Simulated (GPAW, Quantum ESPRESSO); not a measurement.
# Core-hole calculation of the C K edge in TaC (Fm-3m)

Do two independent programs agree on the C K edge of TaC (Fm-3m)? The same cell and functional are run with XSpectra and with GPAW.

Calculated with Quantum ESPRESSO 7.5; core-hole supercells, plane-wave PAW LDA, without spin-orbit coupling (first program; GPAW 26.7.0 follows as the second).

The database entry behind the starting cell differs from later determinations by our own check (0.1 to 0.3 % short, probably kX units), so it need not match the best structure at ambient conditions.

## Step 1: Set-up

Symmetry: Fm-3m, No. 225, cubic system. The conventional cell has a = 4.446 Å, b = 4.446 Å, c = 4.446 Å, α = 90.00°, β = 90.00°, γ = 90.00°. Ta has 6 C at 2.22 Å nearest. C has 6 Ta at 2.22 Å nearest. Farther neighbours are not listed.

## Step 2: The field without a hole (Quantum ESPRESSO)

A plain self-consistent run shows whether there is a gap, which decides the set-up of the core-hole run.

The PAW data sets are made with ld1.x, with reconstruction data.

Contents of scf.in:

```
&control
   calculation='scf', prefix='x', pseudo_dir='../pp', outdir='tmp', tprnfor=.true.
/
&system
   ibrav=0, nat=2, ntyp=2, nbnd=13
   ecutwfc=43, ecutrho=400
   occupations='smearing', smearing='mv', degauss=0.015
/
&electrons
   conv_thr=2.0e-08, electron_maxstep=120
   mixing_beta=0.5
/
ATOMIC_SPECIES
Ta 1.0 Ta.lda-spn-kjpaw.UPF
C3 1.0 C.lda-n-kjpaw.UPF
CELL_PARAMETERS angstrom
  0.00000000 2.22300000 2.22300000
  2.22300000 0.00000000 2.22300000
  2.22300000 2.22300000 0.00000000
ATOMIC_POSITIONS crystal
Ta   0.00000000 0.00000000 0.00000000
C3   0.50000000 0.50000000 0.50000000
K_POINTS automatic
10 10 10 0 0 0
```

Launch:

```
$ OMP_NUM_THREADS=1 mpirun --oversubscribe --bind-to none -np 4 pw.x -nk 4 -in scf.in > scf.out
```

Output:

```text
     [... banner and references ...]
using ibrav=0 with symmetry is DISCOURAGED, use correct ibrav instead

     G-vector sticks info
     --------------------

     Using Slab Decomposition

     bravais-lattice index     =            0
     lattice parameter (alat)  =       5.9409  a.u.
     unit-cell volume          =     148.2672 (a.u.)^3
     number of atoms/cell      =            2
     number of atomic types    =            2
     number of electrons       =        17.00
     number of Kohn-Sham states=           13
     kinetic-energy cutoff     =      43.0000  Ry
     charge density cutoff     =     400.0000  Ry
     scf convergence threshold =      2.0E-08
     mixing beta               =       0.5000
     number of iterations used =            8  plain     mixing
     Exchange-correlation= SLA  PZ   NOGX NOGC
                           (   1   1   0   0   0   0   0)

     celldm(1)=   5.940915  celldm(2)=   0.000000  celldm(3)=   0.000000
     celldm(4)=   0.000000  celldm(5)=   0.000000  celldm(6)=   0.000000

     crystal axes: (cart. coord. in units of alat)
               a(1) = (   0.000000   0.707107   0.707107 )
               a(2) = (   0.707107   0.000000   0.707107 )
               a(3) = (   0.707107   0.707107   0.000000 )

     reciprocal axes: (cart. coord. in units 2 pi/alat)
               b(1) = ( -0.707107  0.707107  0.707107 )
               b(2) = (  0.707107 -0.707107  0.707107 )
               b(3) = (  0.707107  0.707107 -0.707107 )

     PseudoPot. #1 for Ta:     Pseudo is Projector augmented-wave + core cor, Zval = 13.0

     ../pp/C.lda-n-kjpaw.UPF
     Pseudo is Projector augmented-wave + core cor, Zval =  4.0
     Shape of augmentation charge: PSQ
     Using radial grid of 1073 points,  4 beta functions with:
                l(1) =   0
                l(2) =   0
                l(3) =   1
                l(4) =   1
     Q(r) pseudized with 0 coefficients

     atomic species   valence    mass     pseudopotential
     Ta               13.00     1.00000     Ta( 1.00)
     C3                4.00     1.00000     C ( 1.00)

     48 Sym. Ops., with inversion, found

   Cartesian axes

     site n.     atom                  positions (alat units)
         1        Ta     tau(   1) = (   0.0000000   0.0000000   0.0000000  )
         2        C3     tau(   2) = (   0.7071068   0.7071068   0.7071068  )

     number of k points=    47  Marzari-Vanderbilt smearing, width (Ry)=  0.0150
                       cart. coord. in units 2pi/alat
        k(    1) = (   0.0000000   0.0000000   0.0000000), wk =   0.0020000
        k(    2) = (   0.0707107   0.0707107  -0.0707107), wk =   0.0160000
        k(    3) = (   0.1414214   0.1414214  -0.1414214), wk =   0.0160000
        k(    4) = (   0.2121320   0.2121320  -0.2121320), wk =   0.0160000
        k(    5) = (   0.2828427   0.2828427  -0.2828427), wk =   0.0160000
[...]
k(   45) = (  -0.1414214  -0.4242641   0.7071068), wk =   0.0480000
        k(   46) = (  -0.0707107  -0.3535534   0.6363961), wk =   0.0480000
        k(   47) = (  -0.7071068   0.2828427   0.0000000), wk =   0.0240000

     Dense  grid:    19987 G-vectors     FFT dimensions: (  40,  40,  40)

     Smooth grid:     5673 G-vectors     FFT dimensions: (  25,  25,  25)

     Initial potential from superposition of free atoms

     starting charge      16.9993, renormalised to      17.0000
     Starting wfcs are   14 randomized atomic wfcs
     Checking if some PAW data can be deallocated...

     per-process dynamical memory:    25.3 Mb

     Self-consistent Calculation

     iteration #  1     ecut=    43.00 Ry     beta= 0.50
     Davidson diagonalization with overlap
     ethr =  1.00E-02,  avg # of iterations =  2.6

     total energy              =    -726.49358723 Ry
     estimated scf accuracy    <       0.57245917 Ry

     iteration #  2     ecut=    43.00 Ry     beta= 0.50
[...]
Davidson diagonalization with overlap
     ethr =  1.23E-09,  avg # of iterations =  2.0

     End of self-consistent calculation

          k = 0.0000 0.0000 0.0000 (   725 PWs)   bands (ev):

   -49.0335 -15.2593 -15.2593 -15.2593   5.0525  18.3592  18.3592  18.3592
    19.2084  19.2084  19.2084  20.3728  20.3728

          k = 0.0707 0.0707-0.0707 (   706 PWs)   bands (ev):

   -49.0288 -15.3322 -15.2664 -15.2664   5.3361  17.1707  17.6090  17.6090
    18.9046  18.9046  19.8428  21.9898  21.9898

          k = 0.1414 0.1414-0.1414 (   697 PWs)   bands (ev):

   -49.0168 -15.5219 -15.2854 -15.2854   6.1309  15.4062  16.2039  16.2039
    19.6044  19.6044  20.4170  24.3088  24.3088

          k = 0.2121 0.2121-0.2121 (   700 PWs)   bands (ev):

   -49.0020 -15.7492 -15.3090 -15.3090   7.2933  13.6456  15.1271  15.1271
    20.7106  20.7106  21.1271  26.6748  26.6748

          k = 0.2828 0.2828-0.2828 (   715 PWs)   bands (ev):

   -48.9901 -15.9265 -15.3289 -15.3289   8.6292  12.0324  14.4657  14.4657
    21.8751  21.8751  22.2761  26.6600  28.7155

          k =-0.3536-0.3536 0.3536 (   718 PWs)   bands (ev):

[...]
k = 0.1414-0.0000 0.0000 (   701 PWs)   bands (ev):

[...]
k = 0.2121 0.0707-0.0707 (   693 PWs)   bands (ev):

[...]
k =-0.2828-0.4243 0.4243 (   713 PWs)   bands (ev):

[...]
k =-0.2121-0.3536 0.3536 (   707 PWs)   bands (ev):

[...]
k =-0.1414-0.2828 0.2828 (   706 PWs)   bands (ev):

[...]
k =-0.0707-0.2121 0.2121 (   704 PWs)   bands (ev):

[...]
k = 0.0000-0.1414 0.1414 (   703 PWs)   bands (ev):

[...]
k = 0.2828-0.0000 0.0000 (   693 PWs)   bands (ev):

[...]
k = 0.0000-0.2828 0.2828 (   702 PWs)   bands (ev):

[...]
k = 0.4950 0.0707-0.0707 (   701 PWs)   bands (ev):

[...]
k = 0.5657-0.0000 0.0000 (   700 PWs)   bands (ev):

[...]
k = 0.0000-0.5657 0.5657 (   710 PWs)   bands (ev):

[...]
k =-0.7071 0.0000 0.0000 (   692 PWs)   bands (ev):

[...]
k = 0.2828 0.1414 0.0000 (   697 PWs)   bands (ev):

[...]
k = 0.3536 0.2121-0.0707 (   708 PWs)   bands (ev):

[...]
k = 0.4243 0.1414-0.0000 (   702 PWs)   bands (ev):

[...]
k = 0.0000-0.2828 0.4243 (   705 PWs)   bands (ev):

[...]
k =-0.0707-0.4950 0.6364 (   703 PWs)   bands (ev):

[...]
k = 0.0000-0.4243 0.5657 (   711 PWs)   bands (ev):

[...]
k =-0.7071 0.1414 0.0000 (   716 PWs)   bands (ev):

[...]
k =-0.1414-0.4243 0.7071 (   708 PWs)   bands (ev):

   -48.9736 -15.7955 -15.6263 -15.4659   8.1554  13.5650  14.7995  15.2341
    20.2933  22.2129  23.7841  24.6794  27.4229

          k =-0.0707-0.3536 0.6364 (   706 PWs)   bands (ev):

   -48.9711 -15.7623 -15.6815 -15.4887   8.2139  13.7152  14.7739  15.1135
    21.1627  21.2760  23.7588  25.3850  26.4432

          k =-0.7071 0.2828 0.0000 (   712 PWs)   bands (ev):

   -48.9696 -15.7784 -15.6553 -15.5251   7.9886  14.7009  14.7646  14.8490
    20.3809  22.2075  23.8290  24.5492  26.3024

     the Fermi energy is    19.6042 ev

!    total energy              =    -726.70714270 Ry
     total all-electron energy =    -31267.221433 Ry
     estimated scf accuracy    <       0.00000001 Ry
     smearing contrib. (-TS)   =       0.00047876 Ry
     internal energy E=F+TS    =    -726.70762145 Ry

     The total energy is F=E-TS. E is the sum of the following terms:
     one-electron contribution =      -3.76534784 Ry
     hartree contribution      =      13.98325896 Ry
     xc contribution           =     -45.17996742 Ry
     ewald contribution        =    -114.44459406 Ry
     one-center paw contrib.   =    -577.30097110 Ry

     convergence has been achieved in   9 iterations

     Forces acting on atoms (cartesian axes, Ry/au):

     atom    1 type  1   force =     0.00000000   -0.00000000    0.00000000
     atom    2 type  2   force =    -0.00000000   -0.00000000    0.00000000

     Total force =     0.000000     Total SCF correction =     0.000000

     XML data file, charge density, pseudopotentials, collected wavefunctions

=------------------------------------------------------------------------------=
   JOB DONE.
=------------------------------------------------------------------------------=
```

Run time: 3.1 s. Hardware: 4 MPI ranks of Arm Neoverse V1, shared host; peak memory 0.07 GiB.

Absorbing atoms carry a label of their own (element plus a letter or digit), as the spectrum program needs them as separate species.

The mesh shows no gap, so the system is treated as a metal and the core electron is put at the Fermi level (neutral cell).

## Step 3: Spectrum without a core hole, C atom 2 (Quantum ESPRESSO)

This cheap baseline ignores the attraction of the hole: it shows the absorber's empty states as they are in the ground state.

The absorber has 6 Ta at 2.22 Å (octahedral, site symmetry m-3m).

Contents of xspectra.in:

```
&input_xspectra
   calculation='xanes_dipole', edge='K'
   prefix='x', outdir='tmp', xiabs=2, xe0=19.6042
   xonly_plot=.false., x_save_file='xanes.sav'
   xniter=3000, xcheck_conv=20, xerror=0.005
   xcoordcrys=.false., xepsilon(1)=1, xepsilon(2)=0, xepsilon(3)=0
/
&plot
   xnepoint=413, xemin=-10, xemax=45, terminator=.true., cut_occ_states=.true.
   xgamma=0.4
/
&pseudos
   filecore='../C.wfc'
/
&cut_occ
   cut_desmooth=0.1, cut_stepl=0.05, cut_stepu=0.05, cut_ierror=1e-5
/
11 11 11 0 0 0
```

Launch:

```
$ OMP_NUM_THREADS=1 mpirun --oversubscribe --bind-to none -np 4 xspectra.x -nk 4 -in xspectra.in > xspectra.out
```

Output:

```text
     [... banner and references ...]
Reading input_file

     calculation: xanes_dipole

     xepsilon  [cartesian coordinates]:   1.000000   0.000000   0.000000

     xonly_plot: FALSE
        => complete calculation: Lanczos + spectrum plot

     filecore (core-wavefunction file): ../C.wfc

     main plot parameters:
        cut_occ_states: TRUE
        gamma_mode:  constant
        -> using xgamma [eV]:  0.40
        xemin [eV]: -10.00
        xemax [eV]:  45.00
        xnepoint:  413
        xe0 [eV]:  19.604200 (energy zero read in input file)

[...]
Results of STEP 1 successfully written in x_save_file
     x_save_file name:
     ->  xanes.sav
     x_save_file version:  2

     ... End STEP 1 ...

     ... Begin STEP 2 ...

     The spectrum is calculated using the following parameters:
        xe0 [eV]:   19.6042
        the occupied states are elimintate from the spectrum
        xemin [eV]: -10.00
        xemax [eV]:  45.00
        xnepoint:  413
        constant broadening parameter [eV]:    0.400
        Core level energy [eV]:  -284.2
         (from electron binding energy of neutral atoms in X-ray data booklet)

     Cross-section successfully written in xanes.dat

     ... End STEP 2 ...

                                END JOB XSpectra
```

The job ended after 19 s (4 MPI ranks; peak memory 0.13 GiB; 77 s of CPU time).

The C K spectrum, C atom 2, no core hole (energy from the energy zero of the input (xe0, at the border of filled and empty states); intensity scaled to a mean of 1 over the first 20 eV; the points at xe0, where the cut of filled states can leave a spike, are interpolated):

```csv
E (eV),intensity
-2.0,0.05
-1.5,0.07
-1.0,0.10
-0.5,0.17
0.0,0.42
0.5,0.62
1.0,0.69
1.5,0.77
2.0,0.89
2.5,0.97
3.0,1.09
3.5,1.33
4.0,1.23
4.5,0.94
5.0,0.76
5.5,0.61
6.0,0.74
6.5,0.85
7.0,0.80
7.5,0.84
8.0,1.07
8.5,1.17
9.0,1.09
9.5,1.43
10.0,1.94
10.5,1.59
11.0,1.38
11.5,1.50
12.0,2.01
12.5,2.09
13.0,1.99
13.5,1.59
14.0,1.34
14.5,1.03
15.0,0.71
15.5,0.72
16.0,0.65
16.5,0.80
17.0,0.78
17.5,0.55
18.0,0.40
18.5,0.23
19.0,0.19
19.5,0.22
20.0,0.33
20.5,0.42
21.0,0.41
21.5,0.42
22.0,0.31
22.5,0.25
23.0,0.24
23.5,0.22
24.0,0.30
24.5,0.54
25.0,0.67
25.5,0.55
26.0,0.40
26.5,0.39
27.0,0.46
27.5,0.62
28.0,0.80
28.5,0.88
29.0,1.05
29.5,1.44
30.0,1.45
30.5,1.61
31.0,1.40
31.5,1.03
32.0,0.89
```

Main maxima below 24 eV (height): 3.6 eV (1.34), 6.4 eV (0.86), 8.4 eV (1.19), 10.0 eV (1.94), 12.7 eV (2.11) and 16.7 eV (0.86). A K edge sees empty p states; the first features are C p mixed into the empty d states of the Ta neighbours, and the broad ones above probably into the cations' higher empty bands.

## Step 4: Another broadening

The final state's lifetime shortens with energy, so measured features broaden above the edge; the saved Lanczos coefficients are redrawn with a width that grows.

Contents of xspectra_plot.in:

```
&input_xspectra
   calculation='xanes_dipole', edge='K'
   prefix='x', outdir='tmp', xiabs=2, xe0=19.6042
   xonly_plot=.true., x_save_file='xanes.sav'
   xniter=3000, xcheck_conv=20, xerror=0.005
   xcoordcrys=.false., xepsilon(1)=1, xepsilon(2)=0, xepsilon(3)=0
/
&plot
   xnepoint=413, xemin=-10, xemax=45, terminator=.true., cut_occ_states=.true.
   gamma_mode='variable', gamma_energy(1)=4, gamma_energy(2)=25, gamma_value(1)=0.3, gamma_value(2)=2.5
/
&pseudos
   filecore='../C.wfc'
/
&cut_occ
   cut_desmooth=0.1, cut_stepl=0.05, cut_stepu=0.05, cut_ierror=1e-5
/
11 11 11 0 0 0
```

Launch:

```
$ OMP_NUM_THREADS=1 xspectra.x -in xspectra_plot.in > xspectra_plot.out
```

Output:

```text
     [... banner and references ...]
Reading input_file
     -------------------------------------------------------------------------

     calculation: xanes_dipole

     xonly_plot: TRUE
        => only the spectrum plot

     main plot parameters:
        cut_occ_states: TRUE
        gamma_mode:  variable
        -> first, constant up to point ( 4.00, 0.30) [eV]
        -> then, linear up to point (25.00, 2.50) [eV]
        -> finally, constant up to xemax
        xemin [eV]: -10.00
        xemax [eV]:  45.00
        xnepoint:  413
[...]
xemin [eV]: -10.00
        xemax [eV]:  45.00
        xnepoint:  413
        energy-dependent broadening parameter:
         -> first, constant up to point ( 4.00, 0.30) [eV]
         -> then, linear up to point (25.00, 2.50) [eV]
         -> finally, constant up to xemax
        Core level energy [eV]:  -284.2
         (from electron binding energy of neutral atoms in X-ray data booklet)

     Cross-section successfully written in xanes.dat

     -------------------------------------------------------------------------
                                END JOB XSpectra
     -------------------------------------------------------------------------
[key lines of the parts left out:]
Fermi level [eV]:  19.9602
```

Run time: 9.9 s. Hardware: 1 MPI rank; peak memory 0.13 GiB.

With a Lorentzian half width 0.3 eV up to 4 eV, rising linearly to 2.5 eV at 25 eV, the maxima are 0.4 eV (0.68), 1.3 eV (0.83), 2.1 eV (1.02), 3.5 eV (1.47), 10.2 eV (1.52) and 12.3 eV (1.63).

## Step 5: Reference energy of the supercell (Quantum ESPRESSO)

The photon energy needs a difference of total energies, so the cell and mesh of the coming hole run are first run without a hole.

Contents of scf.in:

```
&control
   calculation='scf', prefix='x', pseudo_dir='../pp', outdir='tmp', tprnfor=.true.
/
&system
   ibrav=0, nat=26, ntyp=2, nbnd=137
   ecutwfc=43, ecutrho=400
   occupations='smearing', smearing='mv', degauss=0.015
/
&electrons
   conv_thr=2.6e-07, electron_maxstep=120
   mixing_beta=0.5
/
ATOMIC_SPECIES
Ta 1.0 Ta.lda-spn-kjpaw.UPF
C 1.0 C.lda-n-kjpaw.UPF
CELL_PARAMETERS angstrom
  -2.22300000 6.66900000 0.00000000
  6.66900000 0.00000000 2.22300000
  0.00000000 -2.22300000 -6.66900000
ATOMIC_POSITIONS crystal
Ta   0.00000000 0.00000000 0.00000000
Ta   0.38461538 0.46153846 0.15384615
Ta   0.15384615 0.38461538 0.46153846
Ta   0.46153846 0.15384615 0.38461538
Ta   0.76923077 0.92307692 0.30769231
Ta   0.23076923 0.07692308 0.69230769
Ta   0.53846154 0.84615385 0.61538462
Ta   0.07692308 0.69230769 0.23076923
Ta   0.84615385 0.61538462 0.53846154
Ta   0.69230769 0.23076923 0.07692308
Ta   0.30769231 0.76923077 0.92307692
Ta   0.61538462 0.53846154 0.84615385
Ta   0.92307692 0.30769231 0.76923077
C    0.26923077 0.42307692 0.80769231
C    0.65384615 0.88461538 0.96153846
C    0.42307692 0.80769231 0.26923077
C    0.73076923 0.57692308 0.19230769
C    0.03846154 0.34615385 0.11538462
C    0.50000000 0.50000000 0.50000000
C    0.80769231 0.26923077 0.42307692
C    0.34615385 0.11538462 0.03846154
C    0.11538462 0.03846154 0.34615385
C    0.96153846 0.65384615 0.88461538
C    0.57692308 0.19230769 0.73076923
C    0.88461538 0.96153846 0.65384615
C    0.19230769 0.73076923 0.57692308
K_POINTS automatic
4 4 4 0 0 0
```

Launch:

```
$ OMP_NUM_THREADS=1 mpirun --oversubscribe --bind-to none -np 4 pw.x -nk 4 -in scf.in > scf.out
```

Output:

```text
     [... banner and references ...]
[banner, memory and clock lines left out]
NOTICE: Bravais lattice has wrong number ( 3) of symmetries - symmetries are disabled
     Found identity + (  0.3846  0.4615  0.1538) symmetry
     This is a supercell, fractional translations are disabled
     using ibrav=0 with symmetry is DISCOURAGED, use correct ibrav instead

     G-vector sticks info

     bravais-lattice index     =            0
[...]
atom    3 type  1   force =    -0.00002598   -0.00004359    0.00001462
[...]
atom   25 type  2   force =     0.00000184    0.00000439   -0.00000143
     atom   26 type  2   force =     0.00000219   -0.00000169    0.00000065

     Total force =     0.000175     Total SCF correction =     0.000696
     SCF correction compared to forces is large: reduce conv_thr to get better values

     XML data file, charge density, pseudopotentials, collected wavefunctions
[key lines of the parts left out:]
!    total energy              =   -9447.18195993 Ry
the Fermi energy is    19.7051 ev
convergence has been achieved in  12 iterations
```

It took 9.2 min on 4 MPI ranks; peak memory 0.61 GiB; 37 min of CPU time.

Reference energy: -5530358.707 eV with the cores included.

(Part 1 of 5 ends here.)

[Banner, clock and machine lines of the logs are left out without a mark of their own.]

[Logs are printed without paths, hosts, clocks, repeated set-up lines and the standing remarks that a program may print on its own settings, such as how far it seeks lower states.]

[Hosts, paths, dates, database ids (printed as entryN), source tags and the programs' standing remarks are cut or masked in the printed files.]

[Lists of maxima count a maximum above −3 eV only where it reaches 4 % of the highest in the window and stands out from its surroundings by 2 % of it (1.5 % where it reaches 55 %); shoulders and weaker maxima are passed over, and of the rest the first, up to two pre-edge ones and the few strongest are named.]
